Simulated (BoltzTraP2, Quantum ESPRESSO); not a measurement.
## Carriers in BN

Aim: where do the bands of BN have their extrema, how heavy are electrons and holes, and what Seebeck coefficient follows?

Calculated with Quantum ESPRESSO 7.5; DFT LDA, scalar-relativistic, plane waves, PseudoDojo norm-conserving pseudopotentials.

## 1. Starting point

The structure is cubic, space group F-43m (No. 216). Conventional cell: a = 3.626 Å, b = 3.626 Å, c = 3.626 Å, α = 90.00°, β = 90.00°, γ = 90.00°. Nearest to B lie 4 N at 1.57 Å. Nearest to N lie 4 B at 1.57 Å. Farther neighbours and most contacts between anions are not listed.

Structure file:

```cif
data_structure
_symmetry_space_group_name_H-M 'F-43m'
_symmetry_Int_Tables_number 216
_cell_length_a 3.6260
_cell_length_b 3.6260
_cell_length_c 3.6260
_cell_angle_alpha 90.000
_cell_angle_beta 90.000
_cell_angle_gamma 90.000
_cell_volume 47.67
loop_
_atom_site_label
_atom_site_type_symbol
_atom_site_symmetry_multiplicity
_atom_site_Wyckoff_symbol
_atom_site_fract_x
_atom_site_fract_y
_atom_site_fract_z
_atom_site_occupancy
B1 B 4 a 0.00000 0.00000 0.00000 1
N1 N 4 d 0.25000 0.25000 0.75000 1
```

## 2. A first look on a coarse mesh

A coarse mesh with broad smearing shows cheaply whether there is a gap and how far the cell is from rest. The later settings follow from it.

Contents of probe.in:

```
&control
   calculation = 'scf'
   prefix = 'x'
   outdir = './tmp'
   pseudo_dir = './pseudo'
   tprnfor = .true.
   tstress = .true.
   verbosity = 'high'
/
&system
   ibrav = 0
   nat = 2
   ntyp = 2
   ecutwfc = 84.0
   occupations = 'smearing'
   smearing = 'gaussian'
   degauss = 0.01
/
&electrons
   conv_thr = 1.0d-07
   mixing_beta = 0.7
   electron_maxstep = 100
/
ATOMIC_SPECIES
 B      10.8100  B.upf
 N      14.0070  N.upf
CELL_PARAMETERS angstrom
     0.000000000    1.813001000    1.813001000
     1.813001000    0.000000000    1.813001000
     1.813001000    1.813001000    0.000000000
ATOMIC_POSITIONS crystal
 B      0.000000000   0.000000000   0.000000000
 N      0.250000000   0.250000000   0.250000000
K_POINTS automatic
 8 8 8 0 0 0
```

Command:

```sh
OMP_NUM_THREADS=1 mpirun -n 8 pw.x -nk 8 -in probe.in > probe.out
```

What it wrote:

```text
Program PWSCF v.7.5

     This program is part of the open-source Quantum ESPRESSO suite
     for quantum simulation of materials; please cite
         "P. Giannozzi et al., J. Phys.:Condens. Matter 21 395502 (2009);
         "P. Giannozzi et al., J. Phys.:Condens. Matter 29 465901 (2017);
         "P. Giannozzi et al., J. Chem. Phys. 152 154105 (2020);
     in publications or presentations arising from this work. More details at

     Message from routine setup:
     using ibrav=0 with symmetry is DISCOURAGED, use correct ibrav instead

     G-vector sticks info
     --------------------
     sticks:   dense  smooth     PW     G-vecs:    dense   smooth      PW
     Sum         547     547    163                 8363     8363    1459

     Using Slab Decomposition

     bravais-lattice index     =            0
     lattice parameter (alat)  =       4.8452  a.u.
     unit-cell volume          =      80.4305 (a.u.)^3
     number of atoms/cell      =            2
     number of atomic types    =            2
     number of electrons       =         8.00
     number of Kohn-Sham states=            8
     kinetic-energy cutoff     =      84.0000  Ry
     charge density cutoff     =     336.0000  Ry
     scf convergence threshold =      1.0E-07
     mixing beta               =       0.7000
     number of iterations used =            8  plain     mixing
     Exchange-correlation= SLA  PW   NOGX NOGC
                           (   1   4   0   0   0   0   0)

     celldm(1)=   4.845202  celldm(2)=   0.000000  celldm(3)=   0.000000
     celldm(4)=   0.000000  celldm(5)=   0.000000  celldm(6)=   0.000000

     crystal axes: (cart. coord. in units of alat)
               a(1) = (   0.000000   0.707107   0.707107 )
               a(2) = (   0.707107   0.000000   0.707107 )
               a(3) = (   0.707107   0.707107   0.000000 )

     reciprocal axes: (cart. coord. in units 2 pi/alat)
               b(1) = ( -0.707107  0.707107  0.707107 )
               b(2) = (  0.707107 -0.707107  0.707107 )
               b(3) = (  0.707107  0.707107 -0.707107 )

     PseudoPot. # 1 for B  read from file:
     ./pseudo/B.upf
     Pseudo is Norm-conserving + core correction, Zval =  3.0
     Using radial grid of 1498 points,  4 beta functions with:
                l(1) =   0
                l(2) =   0
                l(3) =   1
                l(4) =   1

     PseudoPot. # 2 for N  read from file:
     ./pseudo/N.upf
     Pseudo is Norm-conserving + core correction, Zval =  5.0
     Using radial grid of 1058 points,  4 beta functions with:
                l(1) =   0
                l(2) =   0
                l(3) =   1
                l(4) =   1

     atomic species   valence    mass     pseudopotential
     B                 3.00    10.81000     B ( 1.00)
     N                 5.00    14.00700     N ( 1.00)

     24 Sym. Ops. (no inversion) found

                                    s                        frac. trans.

      isym =  1     identity

 cryst.   s( 1) = (     1          0          0      )
                  (     0          1          0      )
                  (     0          0          1      )

 cart.    s( 1) = (  1.0000000 -0.0000000  0.0000000 )
                  ( -0.0000000  1.0000000  0.0000000 )
                  ( -0.0000000  0.0000000  1.0000000 )

      isym =  2     180 deg rotation - cart. axis [0,0,1]

 cryst.   s( 2) = (     0          1         -1      )
                  (     1          0         -1      )
                  (     0          0         -1      )

 cart.    s( 2) = ( -1.0000000  0.0000000  0.0000000 )
                  (  0.0000000 -1.0000000  0.0000000 )
                  (  0.0000000 -0.0000000  1.0000000 )

      isym =  3     180 deg rotation - cart. axis [0,1,0]

 cryst.   s( 3) = (     0         -1          1      )
                  (     0         -1          0      )
                  (     1         -1          0      )

 cart.    s( 3) = ( -1.0000000 -0.0000000 -0.0000000 )
                  (  0.0000000  1.0000000 -0.0000000 )
                  (  0.0000000  0.0000000 -1.0000000 )

      isym =  4     180 deg rotation - cart. axis [1,0,0]

 cryst.   s( 4) = (    -1          0          0      )
                  (    -1          0          1      )
                  (    -1          1          0      )

 cart.    s( 4) = (  1.0000000  0.0000000 -0.0000000 )
                  ( -0.0000000 -1.0000000 -0.0000000 )
                  ( -0.0000000 -0.0000000 -1.0000000 )

      isym =  5     120 deg rotation - cart. axis [-1,-1,-1]

 cryst.   s( 5) = (     0          0          1      )
[...]
cart.    s( 5) = (  0.0000000  1.0000000 -0.0000000 )
[...]
isym =  6     120 deg rotation - cart. axis [-1,1,1]

 cryst.   s( 6) = (     1         -1          0      )
[...]
cart.    s( 6) = ( -0.0000000 -1.0000000 -0.0000000 )
[...]
isym =  7     120 deg rotation - cart. axis [1,1,-1]

 cryst.   s( 7) = (    -1          1          0      )
[...]
cart.    s( 7) = ( -0.0000000  1.0000000  0.0000000 )
[...]
isym =  8     120 deg rotation - cart. axis [1,-1,1]

 cryst.   s( 8) = (     0          0         -1      )
[...]
cart.    s( 8) = (  0.0000000 -1.0000000  0.0000000 )
[...]
isym =  9     120 deg rotation - cart. axis [1,1,1]

 cryst.   s( 9) = (     0          1          0      )
[...]
cart.    s( 9) = ( -0.0000000  0.0000000  1.0000000 )
[...]
isym = 10     120 deg rotation - cart. axis [-1,1,-1]

 cryst.   s(10) = (    -1          0          1      )
[...]
cart.    s(10) = (  0.0000000 -0.0000000  1.0000000 )
[...]
isym = 11     120 deg rotation - cart. axis [1,-1,-1]

 cryst.   s(11) = (     1          0         -1      )
[...]
cart.    s(11) = (  0.0000000  0.0000000 -1.0000000 )
[...]
isym = 12     120 deg rotation - cart. axis [-1,-1,1]

 cryst.   s(12) = (     0         -1          0      )
[...]
cart.    s(12) = ( -0.0000000 -0.0000000 -1.0000000 )
[...]
isym = 13     inv. 180 deg rotation - cart. axis [1,1,0]

 cryst.   s(13) = (     1          0         -1      )
[...]
cart.    s(13) = (  0.0000000 -1.0000000  0.0000000 )
[...]
isym = 14     inv. 180 deg rotation - cart. axis [1,-1,0]

[...]
k = 0.3536 0.1768-0.1768 (  1047 PWs)   bands (ev):

    -6.3584   3.1879   8.2577   8.5133  19.6821  22.2260  22.7269  24.4806

     occupation numbers
     1.0000   1.0000   1.0000   1.0000   0.0000   0.0000   0.0000   0.0000

          k =-0.2652-0.4419 0.4419 (  1045 PWs)   bands (ev):

[...]
occupation numbers
[...]
k =-0.1768-0.3536 0.3536 (  1040 PWs)   bands (ev):

[...]
occupation numbers
[...]
k =-0.0884-0.2652 0.2652 (  1045 PWs)   bands (ev):

[...]
occupation numbers
[...]
k = 0.0000-0.1768 0.1768 (  1029 PWs)   bands (ev):

[...]
occupation numbers
[...]
k = 0.3536 0.0000 0.0000 (  1022 PWs)   bands (ev):

[...]
occupation numbers
[...]
k = 0.4419 0.0884-0.0884 (  1043 PWs)   bands (ev):

[...]
occupation numbers
[...]
k =-0.1768-0.5303 0.5303 (  1051 PWs)   bands (ev):

[...]
occupation numbers
[...]
k =-0.0884-0.4419 0.4419 (  1056 PWs)   bands (ev):

[...]
occupation numbers
[...]
k = 0.0000-0.3536 0.3536 (  1049 PWs)   bands (ev):

[...]
k = 0.5303-0.0000 0.0000 (  1034 PWs)   bands (ev):

[...]
k =-0.0884-0.6187 0.6187 (  1047 PWs)   bands (ev):

[...]
k = 0.0000-0.5303 0.5303 (  1043 PWs)   bands (ev):

[...]
k =-0.7071 0.0000 0.0000 (  1034 PWs)   bands (ev):

[...]
k = 0.3536 0.1768 0.0000 (  1046 PWs)   bands (ev):

[...]
occupation numbers
[...]
k =-0.2652-0.4419 0.6187 (  1049 PWs)   bands (ev):

[...]
occupation numbers
[...]
k =-0.1768-0.3536 0.5303 (  1058 PWs)   bands (ev):

[...]
occupation numbers
[...]
k =-0.1768-0.5303 0.7071 (  1051 PWs)   bands (ev):

[...]
occupation numbers
[...]
k =-0.0884-0.4419 0.6187 (  1050 PWs)   bands (ev):

    -3.6567   2.4107   4.2346   5.9021  18.9807  23.5243  24.7527  27.1525

     occupation numbers
     1.0000   1.0000   1.0000   1.0000   0.0000   0.0000   0.0000   0.0000

          k = 0.0000-0.3536 0.5303 (  1054 PWs)   bands (ev):

    -3.9803   2.5459   3.9845   6.6661  19.9956  22.7811  25.2506  26.9700

     occupation numbers
     1.0000   1.0000   1.0000   1.0000   0.0000   0.0000   0.0000   0.0000

          k =-0.7071 0.1768-0.0000 (  1046 PWs)   bands (ev):

    -3.4253   2.3553   5.0069   5.0848  17.2012  21.5943  26.7194  27.8652

     occupation numbers
     1.0000   1.0000   1.0000   1.0000   0.0000   0.0000   0.0000   0.0000

          k =-0.7071 0.3536 0.0000 (  1048 PWs)   bands (ev):

    -3.2549   3.2952   3.8075   4.2653  20.2037  23.9214  25.0622  25.2975

     occupation numbers
     1.0000   1.0000   1.0000   1.0000   0.0000   0.0000   0.0000   0.0000

     the Fermi energy is    14.5874 ev

!    total energy              =     -26.85054111 Ry
     estimated scf accuracy    <       0.00000002 Ry
     smearing contrib. (-TS)   =      -0.00000000 Ry
     internal energy E=F+TS    =     -26.85054111 Ry

     The total energy is F=E-TS. E is the sum of the following terms:
     one-electron contribution =       4.53473457 Ry
     hartree contribution      =       3.56255524 Ry
     xc contribution           =      -8.68696811 Ry
     ewald contribution        =     -26.26086280 Ry

     convergence has been achieved in   6 iterations

     Forces acting on atoms (cartesian axes, Ry/au):

     atom    1 type  1   force =    -0.00000000    0.00000000   -0.00000000
     atom    2 type  2   force =    -0.00000000    0.00000000   -0.00000000
     The non-local contrib.  to forces
     atom    1 type  1   force =     0.00000000    0.00000000   -0.00000000
     atom    2 type  2   force =     0.00000000   -0.00000000   -0.00000000
     The ionic contribution  to forces
     atom    1 type  1   force =     0.00000000    0.00000000    0.00000000
     atom    2 type  2   force =     0.00000000    0.00000000   -0.00000000
     The local contribution  to forces
     atom    1 type  1   force =    -0.00000000   -0.00000000    0.00000000
     atom    2 type  2   force =     0.00000000    0.00000000    0.00000000
     The core correction contribution to forces
     atom    1 type  1   force =    -0.00000000    0.00000000   -0.00000000
     atom    2 type  2   force =    -0.00000000   -0.00000000    0.00000000
     The Hubbard contrib.    to forces
     atom    1 type  1   force =     0.00000000    0.00000000    0.00000000
     atom    2 type  2   force =     0.00000000    0.00000000    0.00000000
     The SCF correction term to forces
     atom    1 type  1   force =    -0.00000000   -0.00000000    0.00000000
     atom    2 type  2   force =     0.00000000   -0.00000000   -0.00000000

     Total force =     0.000000     Total SCF correction =     0.000000

     Computing stress (Cartesian axis) and pressure

          total   stress  (Ry/bohr**3)                   (kbar)     P=     -139.19
  -0.00094621   0.00000000   0.00000000         -139.19        0.00        0.00
   0.00000000  -0.00094621   0.00000000            0.00     -139.19        0.00
   0.00000000   0.00000000  -0.00094621            0.00        0.00     -139.19

     kinetic stress (kbar)  22971.36      0.00      0.00
                                0.00  22971.36      0.00
                                0.00      0.00  22971.36

     local   stress (kbar)   -647.55      0.00      0.00
                                0.00   -647.55      0.00
                                0.00      0.00   -647.55

     nonloc. stress (kbar)  -3930.78      0.00      0.00
                                0.00  -3930.78     -0.00
                                0.00     -0.00  -3930.78

     hartree stress (kbar)   2171.94      0.00     -0.00
                                0.00   2171.94     -0.00
                               -0.00     -0.00   2171.94

     exc-cor stress (kbar)  -2221.70      0.00      0.00
                                0.00  -2221.70      0.00
                                0.00      0.00  -2221.70

     corecor stress (kbar)  -2472.34     -0.00      0.00
                               -0.00  -2472.34      0.00
                                0.00      0.00  -2472.34

     ewald   stress (kbar) -16010.12      0.00      0.00
                                0.00 -16010.12      0.00
                                0.00      0.00 -16010.12

     hubbard stress (kbar)      0.00      0.00      0.00
                                0.00      0.00      0.00
                                0.00      0.00      0.00

     DFT-D   stress (kbar)      0.00      0.00      0.00
[...]
XDM     stress (kbar)      0.00      0.00      0.00
[...]
dft-nl  stress (kbar)      0.00      0.00      0.00
                                0.00      0.00      0.00
                                0.00      0.00      0.00

     TS-vdW  stress (kbar)      0.00      0.00      0.00
                                0.00      0.00      0.00
                                0.00      0.00      0.00

     MDB     stress (kbar)      0.00      0.00      0.00
                                0.00      0.00      0.00
                                0.00      0.00      0.00

     3D-RISM stress (kbar)      0.00      0.00      0.00
                                0.00      0.00      0.00
                                0.00      0.00      0.00

     Writing all to output data dir ./tmp/x.save/ :
     XML data file, charge density, pseudopotentials, collected wavefunctions

   JOB DONE.
```

The job ended after 1.1 s (8 MPI ranks of Arm Neoverse V2, shared host; peak memory 0.08 GiB; 8.3 s of CPU time).

A gap read on the k-mesh alone can miss the band edges.

This step gave:

```
free energy                  : -365.3202 eV
energy per atom              : -182.6601 eV
volume per atom              : 5.959 Å³
pressure                     : -13.92 GPa
gap on the ground-state mesh : 4.406 eV
```

The cell starts stretched (-13.9 GPa), and the mesh shows a gap of 4.41 eV.

(Continued in part 2 of 4.)

[Launcher and loader lines and one remark on files are left out of these logs.]

[Logs are printed without paths, hosts, clocks, repeated set-up lines and the standing remarks that a program may print on its own settings, such as how far it seeks lower states.]

[Hosts, paths, dates, database ids (printed as entryN), source tags and the programs' standing remarks are cut or masked in the printed files.]
